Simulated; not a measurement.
# Formation energy and levels of the antisite Se_Cd in CdSe (F-43m), part 2 of 2

Aim: at which Fermi levels does Se_Cd in CdSe (F-43m) change its charge? The model is a cell of 54 host atoms with 1 Cd taken out and 1 Se put in.

Place-levels on r2SCAN runs: charge-transition levels and formation energies with image-charge correction and potential alignment at the atomic sites; PAW set soft_1.

So far. Step 3 (place-levels, r2SCAN): Under r2SCAN the gap is 1.03 eV, (+2/+1) 0.00, (+1/0) 0.29, (0/−1) 1.35 (outside the gap), (−1/−2) 1.30 (outside the gap) eV.

## (3) place-levels, r2SCAN (continued)

Limit set by the element alone; other compounds of these elements are not counted. Chemical potentials from the elements' reference states: Cd 0.00 eV, Se -1.52 eV. Formation energy by charge state (Cd-rich; gap 1.03 eV):

| charge | at valence top (eV) | at conduction bottom (eV) | correction included (eV) |
| --- | --- | --- | --- |
| +2 | 4.33 | 6.39 | 0.43 |
| +1 | 4.33 | 5.36 | 0.07 |
| 0 | 4.62 | 4.62 | 0.00 |
| −1 | 5.97 | 4.94 | 0.22 |
| −2 | 7.27 | 5.21 | 0.67 |

Fermi level (eV), lowest formation energy (eV) and a bar from the least value:
```
     0.00       4.33 
     0.09       4.43 ##########
     0.19       4.52 ####################
     0.28       4.61 #############################
     0.37       4.62 ##############################
     0.47       4.62 ##############################
     0.56       4.62 ##############################
     0.66       4.62 ##############################
     0.75       4.62 ##############################
     0.84       4.62 ##############################
     0.94       4.62 ##############################
     1.03       4.62 ##############################
```

Limit set by the element alone; other compounds of these elements are not counted. Chemical potentials from the elements' reference states: Se 0.00 eV, Cd -1.52 eV. Formation energy by charge state (Se-rich; gap 1.03 eV):

| charge | at valence top (eV) | at conduction bottom (eV) | correction included (eV) |
| --- | --- | --- | --- |
| +2 | 1.30 | 3.36 | 0.43 |
| +1 | 1.30 | 2.33 | 0.07 |
| 0 | 1.59 | 1.59 | 0.00 |
| −1 | 2.94 | 1.91 | 0.22 |
| −2 | 4.24 | 2.18 | 0.67 |

(Fermi level (eV), lowest formation energy (eV)): (0.00, 1.30), (0.09, 1.39), (0.19, 1.49), (0.28, 1.58), (0.37, 1.59), (0.47, 1.59), (0.56, 1.59), (0.66, 1.59), (0.75, 1.59), (0.84, 1.59), (0.94, 1.59), (1.03, 1.59)

## (4) Levels against the band edges, PBEsol

PBEsol on the same structure is run to see how far the result rests on the functional, though not on the errors that semilocal functionals share.

File qm2.pbesol/input.yaml:

```yaml
crystal:
  checkpoint: "../qm2.relax_smeared.run"
  host: checkpoint
total_charge: -2
basis:
  ecutwfc: 420
  xc_grid: 2
hamiltonian:
  xc: pbesol
  pseudopotentials: { kind: paw, paw: { folder: soft_1 }, xc_functional: pbe }
kpoints:
  mp_grid: { grid: [2, 2, 2], shift: [0.5, 0.5, 0.5] }
scf:
  occupations: { method: fermi_dirac, width: 0.01 }
  max_iter: 60
output:
  forces: true
  eigenvalues: true
  charged_corrections:
    epsilon: 8.43
    static_epsilon: 12.2
    defect_position: [0.333333, 0.666667, 0.666667]
checkpoint:
  write: "../qm2.pbesol.run"
  compress: false
  write_wavefunctions: false
  write_every: 100000
```

Wall time 3.8 s (1 × NVIDIA GB200 with 32 threads of Arm Neoverse V2, shared host); peak memory 1.5 GiB; 13 s of CPU time.

File levels.pbesol.yaml:

```yaml
host:
  run: host.pbesol.run
states: [qm2.pbesol.run, qm1_M1.pbesol.run, q0.pbesol.run, qp1_M1.pbesol.run, qp2.pbesol.run, qm2_M2.pbesol.run]
geometry_from:
  qm2.pbesol.run: qm2.relax_smeared.run
  qm1_M1.pbesol.run: qm1_M1.relax.run
  q0.pbesol.run: q0.relax.run
  qp1_M1.pbesol.run: qp1_M1.relax.run
  qp2.pbesol.run: qp2.relax.run
  qm2_M2.pbesol.run: qm2_M2.relax.run
  host.pbesol.run: host.relax.run
chemical_potentials:
  Cd:
    energy: -8184.132561
    dataset: "<sha256 of the dataset>"
  Se:
    energy: -5424.216155
    dataset: "<sha256 of the dataset>"
```

On the command line:

```
dft place-levels levels.pbesol.yaml -- --threads 32 --pin off --max-ram 56524MiB --backend cuda --max-vram 78GiB
```

The program printed:

```text
(+2/+1) 0.001 eV beneath the valence edge, in the valence band
(+1/0) 0.216 eV above the valence edge, 0.211 eV under the conduction edge
(0/-1) 0.931 eV above the valence edge (+1.303 eV without the band-filling correction), in the conduction band; not on the lower envelope
[...]
formation energy of charge +2: +2.383 eV with the Fermi level at the valence edge
formation energy of charge +1: +2.382 eV with the Fermi level at the valence edge
formation energy of charge 0: +2.598 eV with the Fermi level at the valence edge
formation energy of charge -1: +3.529 eV with the Fermi level at the valence edge
formation energy of charge -2: +4.331 eV with the Fermi level at the valence edge
  edges by pbesol, gap 0.427 eV; the host is sampled to repeats of 26.03 Å
[... the lines on each state left out ...]
```

Run time: 0.3 s. Hardware: 32 threads.

Under PBEsol the gap is 0.43 eV, (+2/+1) 0.00, (+1/0) 0.22, (0/−1) 0.93 (outside the gap) (with band filling), (−1/−2) 0.80 (outside the gap) (with band filling) eV; the stage before (r2SCAN) gave a gap of 1.03 eV and levels within 0.50 eV of these.

## (5) Cost and result

Levels between neighbouring charges, in eV above each run's own valence top:

```
                                                 gap (eV)  (+2/+1)  (+1/0)  (0/−1)  (−1/−2)  GPU time a state at this stage (restarts are quicker than cold starts)
                     r2SCAN, 2×2×2 shifted mesh      1.03     0.00    0.29    1.35     1.30                                                                    12 s
PBEsol on r2SCAN structures, 2×2×2 shifted mesh      0.43     0.00    0.22    0.93     0.80                                                                   4.9 s
```

## (6) What came out

```
gap of the host                                                          : 1.03 eV (r2SCAN)
level (plus 2/plus 1)                                                    : 0.00 eV below the valence top
level (plus 1/0)                                                         : 0.29 eV above the valence top
level (0/minus 1)                                                        : 1.35 eV above the valence top, past the conduction bottom, not a change between lowest states
level (minus 1/minus 2)                                                  : 1.30 eV above the valence top, past the conduction bottom, not a change between lowest states
lowest of the charges placed, just above the valence top (0.02 eV)       : +1
lowest of the charges placed, just below the conduction bottom (0.02 eV) : 0
lowest formation energy at mid-gap of the charges run, Cd-rich           : 4.62 eV
lowest formation energy at mid-gap of the charges run, Se-rich           : 1.59 eV
```

In words: Of the charges placed (−2, −1, 0, +1 and +2), the lowest changes at 0.29 eV (+1/0) above the valence top, in a gap of 1.03 eV. (+2/+1) lies 0.00 eV from a band edge, less than the doubt on such levels. States placed: +2 at 0 μB; +1 at 1 μB; 0 at 0 μB; −1 at 1 μB; −2 at 0 μB and 2 μB. Other spin states or structures, where not listed, weren't placed. At charge −2, −1 and 0 the atom put in ends up to 1.8 Å from its starting place, so the name tells the start alone and the levels can join different sites. The program doubts the alignment of potentials for at least one state, a sign that the cell is small. What this leaves open: r2SCAN makes the gap too small and tends to spread out bound carriers; spin–orbit coupling, which can matter with heavy atoms, is left out; force components of up to 0.27 eV/Å remain in a run at the final settings.

[Logs are printed without paths, hosts, clocks, repeated set-up lines and the standing remarks that a program may print on its own settings, such as how far it seeks lower states.]

[Hosts, paths, dates, database ids (printed as entryN), source tags and the programs' standing remarks are cut or masked in the printed files.]

[Where a table of states has a column of steps, it counts the stored structures, which are thinned; the runs took as many ionic steps or more.]

[A defect's name tells the site on which it was built; relaxed atoms can leave that site.]

[For some hosts the program warned that the k-mesh of the response run may be too coarse for force constants and the static dielectric constant; such warnings are not shown here.]
